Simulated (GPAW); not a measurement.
# Core-hole calculation of the O K edge in AgO (C2/c), part 3 of 3

Aim: the dependence of the O K near-edge features of AgO (C2/c) on volume.

GPAW 26.7.0; X-ray absorption from dipole matrix elements to empty bands, plane-wave PAW LDA.

So far. Step 4 (Spectrum with XCH, O atom 3): The total-energy difference is 532.79 eV. One term is added: -8.83 eV, since the hole is spin-paired here and a spin-polarised one costs that much less in the free atom (computed apart). The photon energy is then 523.96 eV. The functional leaves an error in such absolute values: in the free atom LDA prices this hole 4.1 eV below PBE (computed apart), and PBE is itself good to a few eV. Step 6 (Spectrum with XCH, O atom 3): The scaled spectrum changes by 9 % r.m.s.

### 7. Reference energy of the supercell

Level of this step: plane-wave PAW DFT, LDA, self-consistent field (GPAW).

The cell and mesh change for the next run, so it gets a reference energy of its own.

The cell differs from the one that the last finished run ended in (a 5.325 → 5.549 Å, b 5.671 → 5.910 Å, c 5.796 → 6.041 Å).

scf.py

```python
import numpy as np
from ase import Atoms
from ase.parallel import parprint, paropen
from gpaw import GPAW, PW, FermiDirac, Mixer, MixerDif, setup_paths
from gpaw.test import gen
setup_paths.insert(0, '.')
gen('O', name='nch1s', xcname='LDA', corehole=(1, 0, 0), write_xml=True)
from gpaw.mpi import world
world.barrier()

atoms = Atoms('Ag6O6',
    cell=[[-1.66873961, 0, 5.29256589],
     [5.90994436, 0, 0],
     [2.95497218, 5.26865682, 0]],
    scaled_positions=[[0.5, 0.33333333, 0.83333333],
     [0.5, 0.66666667, 0.16666667],
     [0.5, 0, 0.5],
     [0, 0.16666667, 0.16666667],
     [0, 0.5, 0.5],
     [0, 0.83333333, 0.83333333],
     [0.75, 0.36133333, 0.27733333],
     [0.75, 0.69466667, 0.61066667],
     [0.75, 0.028, 0.944],
     [0.25, 0.63866667, 0.72266667],
     [0.25, 0.972, 0.056],
     [0.25, 0.30533333, 0.38933333]],
    pbc=True)
atoms.calc = calc = GPAW(legacy_gpaw=True, mode=PW(500), xc='LDA', setups={6: 'nch1s'},
    kpts={'size': (3, 3, 3), 'gamma': True}, occupations=FermiDirac(0.1),
    charge=0, mixer=Mixer(0.1, 5, 50), maxiter=150,
    convergence={'density': 0.0001}, txt='scf.txt')
energy = atoms.get_potential_energy() + calc.get_reference_energy()
ef = calc.get_fermi_level()
out = dict(energy=energy, fermi=ef, forces=atoms.get_forces().tolist())
parprint(f'all-electron energy {energy:.4f} eV, Fermi level {ef:.4f} eV')
ev = np.array([[calc.get_eigenvalues(k, s) for k in range(len(calc.get_ibz_k_points()))] for s in range(calc.get_number_of_spins())])
out['homo'], out['lumo'], out['counts'] = ev[ev < ef].max(), ev[ev > ef].min(), sorted(set((ev < ef).sum((0, 2)).tolist()))
out['filled'] = (ev[:, 0] < ef).sum(1).tolist()
import json
with paropen('out.json', 'w') as f:
    json.dump(out, f)
```

On the command line:

```sh
$ OMP_NUM_THREADS=1 mpirun -n 2 gpaw python scf.py
```

Numbers of over 12 decimals in the logs are rounded to 6 here.

Log:

```text
Input parameters:
  convergence: {density: 0.0001}
  kpts: {gamma: True,
         size: (3, 3, 3)}
  maxiter: 150
  mixer: {backend: pulay,
          beta: 0.1,
          method: separate,
          nmaxold: 5,
          weight: 50}
  mode: {ecut: 500.0,
         name: pw}
  occupations: {fixmagmom: False,
                name: fermi-dirac,
                width: 0.1}
  setups: {6: nch1s}

Initialize ...

[...]
2s(2) :    -0.872866     1.079797
*s    :     0.127134
2p(4) :    -0.337925     0.876472
*p    :     0.662075
*d    :     0.000000
--------------------------------

Diagonalizing with gridspacing h=0.050

state   all-electron     PAW
-------------------------------
2s:      -0.872866    -0.873954
2p:      -0.337925    -0.341740
*d:                    0.050276
*f:                    0.077289
-------------------------------
all-electron energy -879010.9903 eV, Fermi level 4.9392 eV
[key lines of the parts left out:]
Converged after 11 iterations.
Dipole moment: (-0.000000, -0.000000, 0.000000) |e|*Ang
Free energy:    -56.450867
Fermi level: 4.93923
```

It took 48 s on 2 MPI ranks of Arm Neoverse V2, shared host; peak memory 0.32 GiB; 96 s of CPU time.

Reference energy: -879010.990 eV with the cores included.

### 8. Spectrum with XCH, O atom 3

Shorter bonds are expected to push antibonding states and scattering resonances up, and longer ones down; the cell is scaled to test that.

Changed against the first core-hole run: volume scale from 1 to 1.03; the field's mesh follows (3×4×4 to 3×3×3).

xas.py

```python
import numpy as np
from ase import Atoms
from ase.parallel import parprint, paropen
from gpaw import GPAW, PW, FermiDirac, Mixer, MixerDif, setup_paths
from gpaw.test import gen
setup_paths.insert(0, '.')
gen('O', name='fch1s', xcname='LDA', corehole=(1, 0, 1), write_xml=True)
from gpaw.mpi import world
world.barrier()

atoms = Atoms('Ag6O6',
    cell=[[-1.66873961, 0, 5.29256589],
     [5.90994436, 0, 0],
     [2.95497218, 5.26865682, 0]],
    scaled_positions=[[0.5, 0.33333333, 0.83333333],
     [0.5, 0.66666667, 0.16666667],
     [0.5, 0, 0.5],
     [0, 0.16666667, 0.16666667],
     [0, 0.5, 0.5],
     [0, 0.83333333, 0.83333333],
     [0.75, 0.36133333, 0.27733333],
     [0.75, 0.69466667, 0.61066667],
     [0.75, 0.028, 0.944],
     [0.25, 0.63866667, 0.72266667],
     [0.25, 0.972, 0.056],
     [0.25, 0.30533333, 0.38933333]],
    pbc=True)
atoms.calc = calc = GPAW(legacy_gpaw=True, mode=PW(500), xc='LDA', setups={6: 'fch1s'},
    kpts={'size': (3, 3, 3), 'gamma': True}, occupations=FermiDirac(0.1),
    charge=-1, mixer=Mixer(0.1, 5, 50), maxiter=150,
    convergence={'density': 0.0001}, txt='scf.txt')
energy = atoms.get_potential_energy() + calc.get_reference_energy()
ef = calc.get_fermi_level()
out = dict(energy=energy, fermi=ef, forces=atoms.get_forces().tolist())
parprint(f'all-electron energy {energy:.4f} eV, Fermi level {ef:.4f} eV')
ev = np.array([[calc.get_eigenvalues(k, s) for k in range(len(calc.get_ibz_k_points()))] for s in range(calc.get_number_of_spins())])
out['homo'], out['lumo'], out['counts'] = ev[ev < ef].max(), ev[ev > ef].min(), sorted(set((ev < ef).sum((0, 2)).tolist()))
out['filled'] = (ev[:, 0] < ef).sum(1).tolist()

from ase.units import Ha
from gpaw.xas import dipole_matrix_elements
nb = int(calc.get_number_of_electrons() / 2) + 101
top, nb = nb, nb + 8 + nb // 12
nscf = calc.fixed_density(kpts={'size': (4, 4, 4), 'gamma': True}, nbands=nb,
    convergence={'bands': top, 'eigenstates': 1e-5}, maxiter=60, txt='nscf.txt')
cell = atoms.cell.array
ops = [cell.T @ U.T @ np.linalg.inv(cell.T) for U in nscf.wfs.kd.symmetry.op_scc]
E = np.arange(-6, 34, 0.1)
fwhm = np.interp(E, [4, 25], [0.9, 3.5])
Y, X, zero, highest = 0, 0, 1e9, 1e9
for spin in range(nscf.get_number_of_spins()):
    wfs = nscf.wfs
    A = dipole_matrix_elements(wfs.setups[6])
    eps = np.zeros((wfs.kd.nibzkpts, nb))
    d = np.zeros((3, A.shape[1], wfs.kd.nibzkpts, nb), complex)
    for kpt in wfs.kpt_u:
        if kpt.s == spin and 6 in kpt.P_ani:
            eps[kpt.k] = kpt.eps_n * Ha
            d[:, :, kpt.k] = (kpt.weight * wfs.nspins / 2) ** 0.5 * np.inner(A, kpt.P_ani[6])
    world.sum(eps)
    world.sum(d)
    T = np.einsum('amkn,bmkn->abkn', d, d.conj()).real
    T = sum(np.einsum('ai,ijkn,bj->abkn', R, T, R) for R in ops) / len(ops)
    empty = eps > ef
    zero, highest = min(zero, eps[empty].min()), min(highest, eps[:, top - 1].min())
    lines = [(eps, T, empty)] if spin == 0 else lines + [(eps, T, empty)]
for eps, T, empty in lines:
    f = np.einsum('aakn->akn', T).reshape(3, -1)
    x = eps.ravel() - zero
    w = np.interp(x, E, fwhm) / 2.35482
    g = np.exp(-0.5 * ((E[:, None] - x) / w) ** 2) / (w * (2 * np.pi) ** 0.5)
    Y = Y + (f * empty.ravel()) @ g.T
    X = X + (f * ~empty.ravel()) @ g.T
out.update(E=E.round(2).tolist(), xas=Y.tolist(), xes=X.tolist(), zero=zero, valid=highest - zero, nk=len(eps), nb=nb)
for i in range(0, len(E), 10):
    parprint(f'{E[i]:7.2f}', *(f'{v:10.3e}' for v in Y[:, i]))
import json
with paropen('out.json', 'w') as f:
    json.dump(out, f)
```

On the command line:

```sh
$ OMP_NUM_THREADS=1 mpirun -n 2 gpaw python xas.py
```

Log:

```text
Input parameters:
  charge: -1
  convergence: {density: 0.0001}
  kpts: {gamma: True,
         size: (3, 3, 3)}
  maxiter: 150
  mixer: {backend: pulay,
          beta: 0.1,
          method: separate,
          nmaxold: 5,
          weight: 50}
  mode: {ecut: 500.0,
         name: pw}
  occupations: {fixmagmom: False,
                name: fermi-dirac,
                width: 0.1}
  setups: {6: fch1s}

Initialize ...

[...]
*p    :    -0.067100
*d    :     0.000000
--------------------------------

Diagonalizing with gridspacing h=0.050

state   all-electron     PAW
-------------------------------
2s:      -1.594915    -1.596334
2p:      -1.067100    -1.073375
*d:                   -0.060686
*f:                   -0.013559
-------------------------------
all-electron energy -878478.2976 eV, Fermi level 4.9881 eV
[...]
32.00  5.109e-05  4.187e-05  5.486e-05
  33.00  4.903e-05  4.283e-05  5.555e-05
[key lines of the parts left out:]
Converged after 16 iterations.
Dipole moment: (-0.214024, -0.106023, 0.176542) |e|*Ang
Free energy:    -74.444135
Fermi level: 4.98810
```

Run time: 5.7 min. Hardware: 2 MPI ranks; peak memory 0.69 GiB; 11 min of CPU time.

| E (eV) | first run | this run |
| --- | --- | --- |
| -2.0 | 0.00 | 0.00 |
| -1.0 | 0.02 | 0.02 |
| 0.0 | 1.64 | 1.66 |
| 1.0 | 0.47 | 0.43 |
| 2.0 | 0.16 | 0.17 |
| 3.0 | 0.55 | 0.59 |
| 4.0 | 1.30 | 1.35 |
| 5.0 | 1.97 | 1.97 |
| 6.0 | 2.23 | 2.28 |
| 7.0 | 1.65 | 1.54 |
| 8.0 | 0.98 | 0.95 |
| 9.0 | 0.79 | 0.79 |
| 10.0 | 0.88 | 0.90 |
| 11.0 | 0.88 | 0.87 |
| 12.0 | 0.80 | 0.82 |
| 13.0 | 0.90 | 0.94 |
| 14.0 | 0.97 | 0.99 |
| 15.0 | 0.93 | 0.91 |
| 16.0 | 0.80 | 0.77 |
| 17.0 | 0.72 | 0.71 |
| 18.0 | 0.72 | 0.73 |
| 19.0 | 0.78 | 0.80 |
| 20.0 | 0.89 | 0.92 |
| 21.0 | 1.05 | 1.09 |
| 22.0 | 1.19 | 1.21 |
| 23.0 | 1.21 | 1.19 |
| 24.0 | 1.08 | 1.03 |
| 25.0 | 0.91 | 0.88 |
| 26.0 | 0.80 | 0.80 |
| 27.0 | 0.79 | 0.82 |
| 28.0 | 0.84 | 0.88 |
| 29.0 | 0.90 | 0.92 |
| 30.0 | 0.92 | 0.92 |
| 31.0 | 0.90 | 0.90 |
| 32.0 | 0.88 | 0.88 |

The scaled spectrum changes by 3 % r.m.s. The highest intensity below 16 eV goes from 6.1 eV (2.25) to 6.0 eV (2.28).

The photon energy of the zero moves by -0.10 eV.

### 9. Reference energy of the supercell

The cell changes for the next run, so it gets a reference energy of its own.

The cell differs from the one that the last finished run ended in (a 5.549 → 5.603 Å, b 5.910 → 5.967 Å, c 6.041 → 6.099 Å).

scf.py: that of step 7 with these lines changed.

```diff
@@ -11,5 +11,5 @@
 atoms = Atoms('Ag6O6',
-    cell=[[-1.66873961, 0, 5.29256589],
-     [5.90994436, 0, 0],
-     [2.95497218, 5.26865682, 0]],
+    cell=[[-1.68478617, 0, 5.34345907],
+     [5.96677424, 0, 0],
+     [2.98338712, 5.31932009, 0]],
     scaled_positions=[[0.5, 0.33333333, 0.83333333],
```

On the command line:

```sh
$ OMP_NUM_THREADS=1 mpirun -n 2 gpaw python scf.py
```

Log:

```text
Input parameters:
  convergence: {density: 0.0001}
  kpts: {gamma: True,
         size: (3, 3, 3)}
  maxiter: 150
  mixer: {backend: pulay,
          beta: 0.1,
          method: separate,
          nmaxold: 5,
          weight: 50}
  mode: {ecut: 500.0,
         name: pw}
  occupations: {fixmagmom: False,
                name: fermi-dirac,
                width: 0.1}
  setups: {6: nch1s}

Initialize ...

[...]
2s(2) :    -0.872866     1.079797
*s    :     0.127134
2p(4) :    -0.337925     0.876472
*p    :     0.662075
*d    :     0.000000
--------------------------------

Diagonalizing with gridspacing h=0.050

state   all-electron     PAW
-------------------------------
2s:      -0.872866    -0.873954
2p:      -0.337925    -0.341740
*d:                    0.050276
*f:                    0.077289
-------------------------------
all-electron energy -879010.6164 eV, Fermi level 4.5439 eV
[key lines of the parts left out:]
Converged after 12 iterations.
Dipole moment: (-0.000000, -0.000000, 0.000000) |e|*Ang
Free energy:    -56.081417
Fermi level: 4.54387
```

Elapsed: 52 s, on 2 MPI ranks; peak memory 0.32 GiB; 1.7 min of CPU time.

Reference energy: -879010.616 eV with the cores included.

### 10. Spectrum with XCH, O atom 3

Shorter bonds are expected to push antibonding states and scattering resonances up, and longer ones down; the cell is scaled to test that.

Changed against the first core-hole run: volume scale from 1 to 1.06; the field's mesh follows (3×4×4 to 3×3×3).

xas.py: that of step 8 with these lines changed.

```diff
@@ -11,5 +11,5 @@
 atoms = Atoms('Ag6O6',
-    cell=[[-1.66873961, 0, 5.29256589],
-     [5.90994436, 0, 0],
-     [2.95497218, 5.26865682, 0]],
+    cell=[[-1.68478617, 0, 5.34345907],
+     [5.96677424, 0, 0],
+     [2.98338712, 5.31932009, 0]],
     scaled_positions=[[0.5, 0.33333333, 0.83333333],
@@ -41,3 +41,3 @@
 from gpaw.xas import dipole_matrix_elements
-nb = int(calc.get_number_of_electrons() / 2) + 101
+nb = int(calc.get_number_of_electrons() / 2) + 104
 top, nb = nb, nb + 8 + nb // 12
```

On the command line:

```sh
$ OMP_NUM_THREADS=1 mpirun -n 2 gpaw python xas.py
```

Log:

```text
Input parameters:
  charge: -1
  convergence: {density: 0.0001}
  kpts: {gamma: True,
         size: (3, 3, 3)}
  maxiter: 150
  mixer: {backend: pulay,
          beta: 0.1,
          method: separate,
          nmaxold: 5,
          weight: 50}
  mode: {ecut: 500.0,
         name: pw}
  occupations: {fixmagmom: False,
                name: fermi-dirac,
                width: 0.1}
  setups: {6: fch1s}

Initialize ...

[...]
*p    :    -0.067100
*d    :     0.000000
--------------------------------

Diagonalizing with gridspacing h=0.050

state   all-electron     PAW
-------------------------------
2s:      -1.594915    -1.596334
2p:      -1.067100    -1.073375
*d:                   -0.060686
*f:                   -0.013559
-------------------------------
all-electron energy -878478.0379 eV, Fermi level 4.5898 eV
[...]
32.00  5.036e-05  4.225e-05  5.469e-05
  33.00  4.737e-05  4.280e-05  5.627e-05
[key lines of the parts left out:]
Converged after 16 iterations.
Dipole moment: (-0.214675, -0.105363, 0.175938) |e|*Ang
Free energy:    -74.188878
Fermi level: 4.58975
```

Elapsed: 5.8 min, on 2 MPI ranks; peak memory 0.7 GiB.

| E (eV) | first run | this run |
| --- | --- | --- |
| -2.0 | 0.00 | 0.00 |
| -1.0 | 0.02 | 0.02 |
| 0.0 | 1.64 | 1.66 |
| 1.0 | 0.47 | 0.41 |
| 2.0 | 0.16 | 0.18 |
| 3.0 | 0.55 | 0.61 |
| 4.0 | 1.30 | 1.39 |
| 5.0 | 1.97 | 1.97 |
| 6.0 | 2.23 | 2.30 |
| 7.0 | 1.65 | 1.43 |
| 8.0 | 0.98 | 0.93 |
| 9.0 | 0.79 | 0.79 |
| 10.0 | 0.88 | 0.91 |
| 11.0 | 0.88 | 0.86 |
| 12.0 | 0.80 | 0.84 |
| 13.0 | 0.90 | 0.96 |
| 14.0 | 0.97 | 0.99 |
| 15.0 | 0.93 | 0.89 |
| 16.0 | 0.80 | 0.75 |
| 17.0 | 0.72 | 0.70 |
| 18.0 | 0.72 | 0.74 |
| 19.0 | 0.78 | 0.82 |
| 20.0 | 0.89 | 0.96 |
| 21.0 | 1.05 | 1.13 |
| 22.0 | 1.19 | 1.22 |
| 23.0 | 1.21 | 1.16 |
| 24.0 | 1.08 | 0.99 |
| 25.0 | 0.91 | 0.85 |
| 26.0 | 0.80 | 0.81 |
| 27.0 | 0.79 | 0.85 |
| 28.0 | 0.84 | 0.91 |
| 29.0 | 0.90 | 0.93 |
| 30.0 | 0.92 | 0.91 |
| 31.0 | 0.90 | 0.89 |
| 32.0 | 0.88 | 0.88 |

The scaled spectrum changes by 6 % r.m.s. The highest intensity below 16 eV goes from 6.1 eV (2.25) to 5.9 eV (2.30).

The photon energy of the zero moves by -0.21 eV.

### 11. The volumes side by side

| volume | nearest distance (Å) | shift of the zero (eV) | maximum 1 (eV above own zero) | maximum 2 (eV above own zero) | maximum 3 (eV above own zero) | maximum 4 (eV above own zero) |
| --- | --- | --- | --- | --- | --- | --- |
| 0.91 | 1.978 | +0.38 | 0.3 | 6.5 | 14.9 | 23.5 |
| 1 | 2.042 | +0.00 | 0.3 | 6.1 | 14.1 | 22.6 |
| 1.03 | 2.062 | -0.10 | 0.3 | 6.0 | 13.9 | 22.3 |
| 1.06 | 2.082 | -0.21 | 0.2 | 5.9 | 13.7 | 22.1 |

The curves, each shifted by its zero's change so that they share one photon-energy axis, counted from the zero at V × 1:

| E (eV) | V × 0.91 | V × 1 | V × 1.03 | V × 1.06 |
| --- | --- | --- | --- | --- |
| -2.0 | 0.00 | 0.00 | 0.00 | 0.00 |
| -1.0 | 0.00 | 0.02 | 0.04 | 0.08 |
| 0.0 | 0.59 | 1.64 | 1.86 | 1.97 |
| 1.0 | 1.66 | 0.47 | 0.29 | 0.19 |
| 2.0 | 0.08 | 0.16 | 0.19 | 0.23 |
| 3.0 | 0.25 | 0.55 | 0.64 | 0.72 |
| 4.0 | 0.83 | 1.30 | 1.46 | 1.62 |
| 5.0 | 1.82 | 1.97 | 1.96 | 1.99 |
| 6.0 | 1.88 | 2.23 | 2.28 | 2.21 |
| 7.0 | 2.12 | 1.65 | 1.45 | 1.25 |
| 8.0 | 1.42 | 0.98 | 0.93 | 0.89 |
| 9.0 | 0.93 | 0.79 | 0.78 | 0.80 |
| 10.0 | 0.77 | 0.88 | 0.91 | 0.93 |
| 11.0 | 0.90 | 0.88 | 0.85 | 0.83 |
| 12.0 | 0.84 | 0.80 | 0.82 | 0.87 |
| 13.0 | 0.75 | 0.90 | 0.95 | 0.98 |
| 14.0 | 0.86 | 0.97 | 0.99 | 0.98 |
| 15.0 | 0.93 | 0.93 | 0.90 | 0.86 |
| 16.0 | 0.91 | 0.80 | 0.76 | 0.73 |
| 17.0 | 0.81 | 0.72 | 0.71 | 0.71 |
| 18.0 | 0.73 | 0.72 | 0.73 | 0.75 |
| 19.0 | 0.72 | 0.78 | 0.81 | 0.85 |
| 20.0 | 0.77 | 0.89 | 0.94 | 1.00 |
| 21.0 | 0.86 | 1.05 | 1.11 | 1.16 |
| 22.0 | 1.00 | 1.19 | 1.22 | 1.22 |
| 23.0 | 1.16 | 1.21 | 1.18 | 1.13 |
| 24.0 | 1.21 | 1.08 | 1.02 | 0.96 |
| 25.0 | 1.12 | 0.91 | 0.87 | 0.84 |
| 26.0 | 0.96 | 0.80 | 0.80 | 0.82 |
| 27.0 | 0.81 | 0.79 | 0.83 | 0.86 |
| 28.0 | 0.75 | 0.84 | 0.89 | 0.91 |
| 29.0 | 0.76 | 0.90 | 0.92 | 0.93 |
| 30.0 | 0.82 | 0.92 | 0.92 | 0.91 |
| 31.0 | 0.89 | 0.90 | 0.89 | 0.89 |
| 32.0 | 0.91 | 0.88 | 0.88 | 0.88 |

### 12. What came out

* absorber and edge: O K, atom 3 of the ground-state input (counted from 1)
* surroundings: 2 Ag at 2.04 Å and 2 Ag at 2.36 Å (4-fold, site symmetry 2)
* highest intensity below 16 eV: 6.1 eV above the zero, height 2.25
* photon energy of the zero, with the added terms: 524.0 eV (raw 532.8 eV; LDA puts this hole about 4 eV below PBE, itself good to a few eV)

From V × 0.91 to V × 1.06 the nearest distance grows by 0.103 Å and the zero moves by -0.60 eV. Above their own zero, the maxima move from 0.3 to 0.2 eV, from 6.5 to 5.9 eV, from 14.9 to 13.7 eV and from 23.5 to 22.1 eV. The O K edge of atom 3, with 2 Ag at 2.04 Å and 2 Ag at 2.36 Å (4-fold, site symmetry 2), has its highest intensity of the first 16 eV at 6.1 eV above the zero, near 530 eV in photon energy (LDA puts this hole about 4 eV below PBE, itself good to a few eV), 2.3 times the mean level of the first 20 eV (Gaussian full width 0.9 eV up to 4 eV, rising linearly to 3.5 eV at 25 eV). At the O K edge of atom 3 polarisation matters most near 0.3 eV, where the curves differ by 1.9 on this scale. The unit cell's mesh shows no gap over 0.35 eV. That is right for a metallic compound; for a small-gap or correlated insulator it would be the fault of the functional or of the assumed magnetic order, and the hole would be screened too well. The holes are only 5.5 Å apart, so the shape is probably not converged with cell size; no larger cell was run here. The mesh is coarse (0.32 Å⁻¹ between points), so small maxima may be mesh ripples. Lifetime broadening is put in by hand, and intensities beyond about 20 eV depend on it and on the partial waves. The structure is a published determination, not relaxed.

[Banner, clock and machine lines of the logs are left out without a mark of their own.]

[Logs are printed without paths, hosts, clocks, repeated set-up lines and the standing remarks that a program may print on its own settings, such as how far it seeks lower states.]

[Hosts, paths, dates, database ids (printed as entryN), source tags and the programs' standing remarks are cut or masked in the printed files.]

[Lists of maxima count a maximum above −3 eV only where it reaches 4 % of the highest in the window and stands out from its surroundings by 2 % of it (1.5 % where it reaches 55 %); shoulders and weaker maxima are passed over, and of the rest the first, up to two pre-edge ones and the few strongest are named.]
